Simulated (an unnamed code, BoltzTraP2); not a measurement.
## Band extrema and thermoelectric coefficients of PbS

How do electrons and holes move in PbS? Find the band edges, their curvature and the transport coefficients against doping.

Main program and level: unnamed code; DFT LDA, scalar-relativistic, plane waves, PAW.

**1. Starting point**

It takes space group R3m (No. 160, trigonal). Conventional cell: a = 4.225 Å, b = 4.225 Å, c = 10.356 Å, α = 90.00°, β = 90.00°, γ = 120.00°. Nearest to Pb lie 6 S at 2.96 to 3.02 Å. Nearest to S lie 6 Pb at 2.96 to 3.02 Å. Farther neighbours and most contacts between anions are not listed.

**2. A first look on a coarse mesh**

A coarse mesh with broad smearing shows cheaply whether there is a gap and how far the cell is from rest. The later settings follow from it.

input.yaml

```yaml
crystal:
  lattice:
    - [2.112662, 1.219746, 3.451916]
    - [-2.112662, 1.219746, 3.451916]
    - [0.0, -2.439492, 3.451916]
  atoms:
    - { symbol: Pb, position: [0.980566, 0.980566, 0.980566] }
    - { symbol: S, position: [0.475036, 0.475036, 0.475036] }
kpoints:
  mp_grid: { grid: [6, 6, 6] }
hamiltonian:
  xc: lda
scf:
  occupations: { method: gaussian, width: 0.1 }
output:
  forces: true
  stress: true
  eigenvalues: true
```

Command:

```bash
> dft run input.yaml --threads 2 --pin off --max-ram 5120MiB --backend cpu --events-out ev --progress --plain --runs-dir out
```

Numbers of over 12 decimals in the logs are rounded to 6 here.

The log of the run:

```text
Engine: dft, aarch64-unknown-linux-gnu
Pseudopotentials: kind: paw
Pseudopotential: Pb, paw, valence charge 14, recommended cutoff 420 eV (normal), Pb.paw
Pseudopotential: S, paw, valence charge 6, recommended cutoff 420 eV (normal), S.paw
Functional definition: SPW92
  exchange = slater_x
  correlation = pw_c
Crystal: 2 atoms, lattice volume = 53.372 Å³
Basis set: ecut = 420 eV, 1037 PW (Γ)
Bands: 14, of which v1, the nominal top of the filled ones, is band 10 counted from 1 (9 counted from 0)
Symmetry: 6 space group operations
Space group: R3m (ITA 160), of the structure as read, at distance tolerance 3.8e-5 Å
k-points: 32 of 216 (time reversal used)
Non-local potential: Pb, projectors of the file, l = 0: 2, l = 1: 2, l = 2: 2, l = 3: 2
Non-local potential: S, projectors of the file, l = 0: 2, l = 1: 2, l = 2: 2
PAW form: soft (Blöchl's): semilocal exchange-correlation on the pseudo side does not see the compensation charge
PAW frozen core: Pb, regenerated for the run's functional, and the local potential with it (the file was generated under x = pbe(κ = 0.804, μ = 0.219515), c = pbe(β = 0.066725))
PAW frozen core: S, regenerated for the run's functional, and the local potential with it (the file was generated under x = pbe(κ = 0.804, μ = 0.219515), c = pbe(β = 0.066725))
PAW one-centre angular grid: Pb, 590 points (default); XC on 64 Gauss nodes
PAW one-centre angular grid: S, 110 points (default); XC on 64 Gauss nodes
Initial density: superposition of atomic densities (neutral atoms: chi_scale 0, normalization atom), corrected by the library's trained network
Initial wavefunctions: pseudopotential atomic-orbital guess
Functional: x = slater, c = lda
SCF iter   1: F=—  HF=-12472.923984 eV  |F-HF|=—  |Δ(HF+E_count)|=         —  Δρ=5.68e-3  dr2=2.51e-2  ethr=1.77e-3  ⟨swp⟩=5.5  Hψ=2565  notcnv=0
preconditioner: auto → none  [insulator: Δε(μ)=0.264 eV  Ē_g=15.220 eV  σ=0.100 eV  W_gap=0.94  n_scr=14 (ndim 8)  ℏωp=22.7 eV  f_vac=0.001  D(μ)=0.06/eV (n_scr^D=0)  ε∞_Penn≈3.2]
SCF iter   2: F=—  HF=-12472.916347 eV  |F-HF|=—  |Δ(HF+E_count)|=   7.64e-3  Δρ=2.58e-3  dr2=5.65e-3  ethr=1.26e-4  ⟨swp⟩=1.0  Hψ=704  notcnv=0
SCF iter   3: F=—  HF=-12472.914693 eV  |F-HF|=—  |Δ(HF+E_count)|=   1.65e-3  Δρ=2.74e-4  dr2=4.55e-5  ethr=2.83e-5  ⟨swp⟩=1.8  Hψ=486  notcnv=0
SCF iter   4: F=—  HF=-12472.914683 eV  |F-HF|=—  |Δ(HF+E_count)|=   1.03e-5  Δρ=6.30e-5  dr2=1.96e-6  ethr=2.27e-7  ⟨swp⟩=3.0  Hψ=789  notcnv=0
SCF iter   5: F=—  HF=-12472.914682 eV  |F-HF|=—  |Δ(HF+E_count)|=   6.04e-7  Δρ=2.19e-5  dr2=2.98e-7  ethr=9.82e-9  ⟨swp⟩=2.0  Hψ=767  notcnv=0
SCF iter   6: F=-12472.914682 eV  HF=-12472.914682 eV  |F-HF|=3.66e-9  |Δ(HF+E_count)|=   6.63e-8  Δρ=6.28e-6  dr2=1.60e-8  ethr=5.00e-10  ⟨swp⟩=5.9  Hψ=2246  notcnv=0
SCF 1 converged in 6 iterations: F = -12472.914682 eV  dr2 = 1.60e-8
  greatest PAW one-centre occupation: 0.982 electrons in one spin orbital (limit 2), on the Pb atom at site 0 (counted from 0), in its partial waves of l = 2
SCF converged after 6 iterations
Free energy (F): -12472.914682 eV
Harris-Foulkes:  -12472.914682 eV  (|F-HF|=3.66e-9)
Internal energy: -12472.914571 eV  (E = F + TS)
E sigma→0 (E₀):  -12472.914626 eV
Entropy (-TS):   -0.000111 eV (-0.056 meV/atom)
Fermi energy:    7.890982 eV
--- Per-component energies (eV) ---
  E_band       = -66.384766
  E_kinetic    = 393.227694
  E_local      = -1243.265820  (includes V_loc(G=0)·N_el)
  E_nonlocal   = 383.571909
  E_hartree    = 479.573790
  E_xc         = -315.388334
  E_vxc        = -221.088194  (∫ρ·V_xc dr)
  E_paw        = -10668.938211  (= ΣΔE_a)
  E_vpaw       = -337.973456  (= ΣTr[D̂ρ^β])
  E_aug_tail   = 0.000046  (compensation charges beyond the density's cutoff)
  E_ewald      = -1501.771129
  E_core_change = 0.075484  (= ΣΔE_core)
  E_smearing   = -0.000111  (= −TS)
  E_closure    = 0.000000  (closes the sum)
  Σ components = -12472.914682   (vs F -12472.914682, Δ=0.00e0)
--- Forces (eV/Å), atoms counted from 1 ---
  atom   1  Pb     0.00000000     0.00000000     0.01470876
  atom   2  S      0.00000000    -0.00000000    -0.01471570
  max |Σ_I F_I| component: 6.95e-6 eV/Å
--- Stress (GPa, compression-positive) ---
       -3.752808       0.000000      -0.000000
        0.000000      -3.752808       0.000000
       -0.000000       0.000000      -3.736609
  P = ⅓ Tr σ = -3.7474 GPa (-37.474 kbar)
--- Band table (eV; the first three rows and the last of 32) ---
  k-point 0: bands = [... 6 lower, 1.6093, 5.7324, 5.7324, 5.7360, 12.7483, 12.7728, 12.7728, 14.4739]
  k-point 1: bands = [... 6 lower, 0.9244, 5.8033, 5.8061, 6.2144, 11.0385, 11.6579, 11.6580, 14.3424]
  k-point 2: bands = [... 6 lower, -0.3498, 5.9881, 5.9910, 7.0236, 9.1438, 10.2476, 10.2512, 15.0000]
  k-point 31: bands = [... 6 lower, -1.0409, 6.1193, 6.1193, 7.6833, 8.0986, 9.6647, 9.6647, 16.2233]
```

The job ended after 0.99 s (2 threads of Arm Neoverse V2, shared host; peak memory 0.3 GiB; 1.8 s of CPU time).

This step gave:

```yaml
free_energy: -12472.9147 eV
energy_at_zero_smearing: -12472.9146 eV
pressure: -3.747 GPa
energy_per_atom: -6236.4573 eV
volume_per_atom: 26.69 Å³
vbm_k: 0, 0, -0.5
cbm_k: 0, 0, -0.5
gap_on_the_ground_state_mesh: 0.3291 eV
direct_gap_on_the_ground_state_mesh: 0.3291 eV
```

The cell starts stretched (-3.7 GPa), and the mesh shows a gap of 0.33 eV.

**3. Relaxing the structure**

Gaps and masses hang on the geometry, which is therefore relaxed at this level first.

input.yaml, the sections that differ from step 2:

```yaml
kpoints:
  mp_grid: { grid: [12, 12, 12] }
scf:
  occupations: { method: gaussian, width: 0.02 }
relax:
  adjacent_minimum: "off"
  f_tol: 0.005
  max_steps: 80
  cell: { stress_tol: 0.05 }
# crystal, hamiltonian, output: as in step 2
```

The log of the run:

```text
[...]
Crystal: 2 atoms, lattice volume = 53.372 Å³
Basis set: ecut = 420 eV, 1037 PW (Γ)
Bands: 14, of which v1, the nominal top of the filled ones, is band 10 counted from 1 (9 counted from 0)
Symmetry: 6 space group operations
[...]
k-points: 189 of 1728 (time reversal used)
[...]
SCF iter   1: F=—  HF=-12472.920265 eV  |F-HF|=—  |Δ(HF+E_count)|=         —  Δρ=5.54e-3  dr2=2.30e-2  ethr=1.77e-3  ⟨swp⟩=6.3  Hψ=16054  notcnv=0
[...]
SCF iter   6: F=-12472.911701 eV  HF=-12472.911701 eV  |F-HF|=9.22e-9  |Δ(HF+E_count)|=   1.32e-7  Δρ=5.93e-6  dr2=1.68e-8  ethr=5.00e-10  ⟨swp⟩=5.0  Hψ=11556  notcnv=0
SCF 1 converged in 6 iterations: F = -12472.911701 eV  dr2 = 1.68e-8
[...]
relax step   1: F+E_penalty+E_count = -12472.91170108 eV  Δ(F+E_penalty+E_count) = +0.000e0 eV  max|allowed force component| = 1.719e-3 eV/Å  Δτ_max = 0.0000 Å  P = -3.693 GPa  Ω = 53.372 Å³  (6 SCF iters, dr2 threshold 1.00e-7 eV, accepted)
Crystal: 2 atoms, lattice volume = 48.091 Å³
Basis set: ecut = 420 eV, 941 PW (Γ)
[...]
iter 1 solved again at ethr=2.02e-5 eV; its pass at ethr=3.10e-3 eV (dr2=4.05e-3 eV) is discarded
[...]
SCF iter   6: F=-12472.938669 eV  HF=-12472.938669 eV  |F-HF|=3.46e-11  |Δ(HF+E_count)|=  6.37e-10  Δρ=3.47e-7  dr2=5.17e-11  ethr=7.62e-11  ⟨swp⟩=2.0  Hψ=9231  notcnv=0
SCF 2 converged in 6 iterations: F = -12472.938669 eV  dr2 = 5.17e-11
relax step   2: F+E_penalty+E_count = -12472.93866913 eV  Δ(F+E_penalty+E_count) = -2.697e-2 eV  max|allowed force component| = 4.921e-2 eV/Å  Δτ_max = 0.0042 Å  P = +2.672 GPa  Ω = 48.091 Å³  energy of the carried Pulay correction = +5.438e-4 eV  (6 SCF iters, dr2 threshold 2.00e-7 eV, accepted)
Crystal: 2 atoms, lattice volume = 50.163 Å³
[...]
SCF iter   6: F=-12472.953522 eV  HF=-12472.953522 eV  |F-HF|=6.46e-10  |Δ(HF+E_count)|=  9.30e-10  Δρ=1.50e-6  dr2=9.81e-10  ethr=3.32e-11  ⟨swp⟩=2.2  Hψ=9852  notcnv=0
SCF 3 converged in 6 iterations: F = -12472.953522 eV  dr2 = 9.81e-10
relax step   3: F+E_penalty+E_count = -12472.95352210 eV  Δ(F+E_penalty+E_count) = -1.485e-2 eV  max|allowed force component| = 2.480e-2 eV/Å  Δτ_max = 0.0010 Å  P = -0.245 GPa  Ω = 50.163 Å³  energy of the carried Pulay correction = +3.238e-4 eV  (6 SCF iters, dr2 threshold 2.00e-7 eV, accepted)
[...]
relax step   4: F+E_penalty+E_count = -12472.95379649 eV  Δ(F+E_penalty+E_count) = -2.744e-4 eV  max|allowed force component| = 2.341e-2 eV/Å  Δτ_max = 0.0022 Å  P = -0.015 GPa  Ω = 49.979 Å³  energy of the carried Pulay correction = +3.430e-4 eV  (6 SCF iters, dr2 threshold 1.62e-7 eV, accepted)
[...]
relax step   5: F+E_penalty+E_count = -12472.95424058 eV  Δ(F+E_penalty+E_count) = -4.441e-4 eV  max|allowed force component| = 1.458e-3 eV/Å  Δτ_max = 0.0193 Å  P = +0.011 GPa  Ω = 49.944 Å³  energy of the carried Pulay correction = +3.466e-4 eV  (6 SCF iters, dr2 threshold 3.42e-8 eV, accepted)
[...]
SCF iter   6: F=-12472.953929 eV  HF=-12472.953929 eV  |F-HF|=1.09e-11  |Δ(HF+E_count)|=  3.64e-12  Δρ=1.40e-8  dr2=1.43e-13  ethr=1.00e-12  ⟨swp⟩=4.5  Hψ=11301  notcnv=0
SCF 6 converged in 6 iterations: F = -12472.953929 eV  dr2 = 1.43e-13
relax step   6: F+E_penalty+E_count = -12472.95392929 eV  Δ(F+E_penalty+E_count) = +3.113e-4 eV  max|allowed force component| = 1.460e-3 eV/Å  Δτ_max = 0.0000 Å  P = +0.008 GPa  Ω = 49.944 Å³  stress off target by 8.77e-3 GPa  SCF on the basis re-selected at this cell (its energy is not comparable with the rows above)  (6 SCF iters)
basis re-selected at this cell: Δ(F+E_penalty+E_count) = +3.113e-4 eV, ΔP = -0.004 GPa vs the last step (what re-selecting the basis moved, of the pressure what is left beyond the Pulay correction that the steps carried, after the strain that the cell walked since its last selection, with what the two solves' SCF thresholds leave and, on support functions, any second-order correction that the steps lacked; it is no m [...]
SCF converged after 6 iterations
Free energy (F): -12472.953929 eV
[...]
Internal energy: -12472.953926 eV  (E = F + TS)
E sigma→0 (E₀):  -12472.953927 eV
Entropy (-TS):   -0.000004 eV (-0.002 meV/atom)
Fermi energy:    8.904420 eV
[...]
--- Forces (eV/Å), atoms counted from 1 ---
  atom   1  Pb    -0.00000000     0.00000000    -0.00146022
  atom   2  S     -0.00000000    -0.00000000     0.00146011
  max |Σ_I F_I| component: 1.14e-7 eV/Å
--- Stress (GPa, compression-positive) ---
        0.008765       0.000000      -0.000000
        0.000000       0.008765       0.000000
       -0.000000       0.000000       0.005898
  P = ⅓ Tr σ = 0.0078 GPa (0.078 kbar)
--- Band table (eV; the first three rows and the last of 189) ---
  k-point 0: bands = [... 6 lower, 2.7909, 6.4670, 6.4675, 6.4675, 14.0347, 14.0348, 14.0348, 15.3557]
  k-point 1: bands = [... 6 lower, 2.5426, 6.4880, 6.4884, 6.6574, 13.3100, 13.5918, 13.5918, 15.3552]
  k-point 2: bands = [... 6 lower, 1.9341, 6.5499, 6.5503, 7.0932, 12.1292, 12.7464, 12.7465, 15.3079]
  k-point 188: bands = [... 6 lower, -0.3885, 6.9126, 6.9126, 8.8713, 8.9383, 10.5706, 10.5706, 17.3839]
--- Relaxed structure (5 steps of the walk, 5 accepted, 1 SCFs on fresh bases) ---
  F+E_penalty+E_count = -12472.95392929 eV   max|allowed force component| = 1.460e-3 eV/Å   (the final SCF, on the basis selected at the relaxed cell)
  cell:  # Å, volume = 49.9444 Å³
    - [2.066777, 1.193254, 3.375275]
    - [-2.066777, 1.193254, 3.375275]
    - [0, -2.386508, 3.375275]
  atoms:
    - { symbol: Pb, position: [0.977996, 0.977996, 0.977996] }
    - { symbol: S, position: [0.477606, 0.477606, 0.477606] }
```

The job ended after 35 s (2 threads; peak memory 0.47 GiB).

Relaxation path:

| step | energy less that of the first step (eV) | largest force component (eV/Å) | pressure (GPa) | volume (Å³) |
| --- | --- | --- | --- | --- |
| 1 | 0.0000 | 0.0017 | -3.69 | 53.37 |
| 2 | -0.0270 | 0.0492 | 2.67 | 48.09 |
| 3 | -0.0418 | 0.0248 | -0.25 | 50.16 |
| 4 | -0.0421 | 0.0234 | -0.02 | 49.98 |
| 5 | -0.0425 | 0.0015 | 0.01 | 49.94 |
| 6* | -0.0422 | 0.0015 | 0.01 | 49.94 |

Relaxation steps marked * repeat the geometry before them on a plane-wave basis chosen anew for their cell, so energy and pressure can jump there.

Forces are held to the 6 operations that the run works with; a distortion that breaks them can't arise in this run.

| cell as run | before | after | change |
| --- | --- | --- | --- |
| a (Å) | 4.227 | 4.134 | -2.2 % |
| b (Å) | 4.227 | 4.134 | -2.2 % |
| c (Å) | 4.227 | 4.134 | -2.2 % |
| α (°) | 59.98 | 60.00 | +0.0 % |
| β (°) | 59.98 | 60.00 | +0.0 % |
| γ (°) | 59.98 | 60.00 | +0.0 % |
| volume (Å³/atom) | 26.69 | 24.97 | -6.4 % |

The atoms that moved most (Å, as changes of fractional coordinates times the final cell):

| atom | dx | dy | dz | length |
| --- | --- | --- | --- | --- |
| Pb1 | 0.000 | 0.000 | -0.026 | 0.026 |
| S2 | 0.000 | 0.000 | 0.026 | 0.026 |

Final coordinates:

```xyz
2
Lattice="2.0668 1.1933 3.3753 -2.0668 1.1933 3.3753 0.0000 -2.3865 3.3753" Properties=species:S:1:pos:R:3 pbc="T T T"
Pb    0.0000    0.0000    9.9030
S     0.0000    0.0000    4.8362
```

Numbers from this step:

| Item | Value |
| --- | --- |
| free energy | -12472.9539 eV |
| pressure | 0.007810 GPa |
| energy per atom | -6236.4770 eV |
| volume per atom | 24.97 Å³ |
| gap on the ground-state mesh | 0.06415 eV |
| direct gap on the ground-state mesh | 0.06415 eV |

The relaxation ends with a largest force component of 0.0015 eV/Å and a pressure of 0.01 GPa.

[end of part 1 of 3]

[Launcher and loader lines and one remark on files are left out of these logs.]

[Logs are printed without paths, hosts, clocks, repeated set-up lines and the standing remarks that a program may print on its own settings, such as how far it seeks lower states.]

[Hosts, paths, dates, database ids (printed as entryN), source tags and the programs' standing remarks are cut or masked in the printed files.]
